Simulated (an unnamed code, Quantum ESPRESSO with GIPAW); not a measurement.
# SiO2: reducing one 17O shielding tensor by hand

A GIPAW calculation (PBEsol, plane-wave PAW, Quantum ESPRESSO with GIPAW in a patched development version; no macroscopic shape term) gives this shielding tensor, in ppm and Cartesian axes, for one O site of SiO2 (atom 11; bridging Si-O-Si, 155°; site symmetry m):

```
    182.51        0.11        0.00
     -0.69      181.07        0.00
      0.00        0.00      267.90
```

The cell is the Pnnm form of a database entry, atoms relaxed, static and at 0 K.

**Task.** Find the isotropic shielding, the principal values, span and skew, and the reduced anisotropy and asymmetry.

1. The isotropic value is a third of the trace: (182.51 + 181.07 + 267.90) / 3 = 210.5 ppm.

2. Line positions depend to first order on the symmetric part alone, (σ + σᵀ)/2. The antisymmetric part, at most 0.4 ppm here, drops out. Less the isotropic value, the symmetric part is

```
    -27.98       -0.29        0.00
     -0.29      -29.42        0.00
      0.00        0.00       57.41
```

3. For this traceless matrix D, let p = tr(D²)/6 = 824.1 and q = det(D)/2 = 23631. With φ = arccos(q / p^(3/2)) / 3 = 0.89°, the eigenvalues are 2√p cos(φ + 120°·m): 57.4, -27.9 and -29.5. So σ11 = 181.0, σ22 = 182.6 and σ33 = 267.9 ppm.

4. Span Ω = σ33 − σ11 = 86.9 ppm. Skew κ = 3(σ_iso − σ22)/Ω = 0.96.

5. In the Haeberlen order, zz is the value farthest from σ_iso (267.9), yy the nearest (182.6). The reduced anisotropy is σ_zz − σ_iso = 57.4 ppm and η = (σ_yy − σ_xx)/(σ_zz − σ_iso) = 0.03.

6. From the shielding alone, a static powder pattern of a rigid site is 86.9 ppm wide, with its peak 85.3 ppm from the most shielded edge; the quadrupolar coupling of this nucleus reshapes it and can swamp it.

Wall times in the study that this comes from, which may hold more runs than are used here (PBEsol, SiO2, 24 atoms, k-mesh 3×2×2, cutoff 55 Ry), all on 4 MPI ranks of Arm Neoverse V1, shared host:

| program | run | wall time |
| --- | --- | --- |
| Quantum ESPRESSO | SCF | 4.4 min |
| Quantum ESPRESSO's gipaw.x | NMR shieldings | 12 min |

Each time is that of one step. Some steps read the files of earlier runs, which need not all be listed here.

[Banner, clock, file and message-heading lines were taken out of the pw.x and gipaw.x logs.]

[Logs are printed without paths, hosts, clocks, repeated set-up lines and the standing remarks that a program may print on its own settings, such as how far it seeks lower states.]

[Hosts, paths, dates, database ids (printed as entryN), source tags and the programs' standing remarks are cut or masked in the printed files.]

[This study's Quantum ESPRESSO runs used a patched development version (8.0dev).]
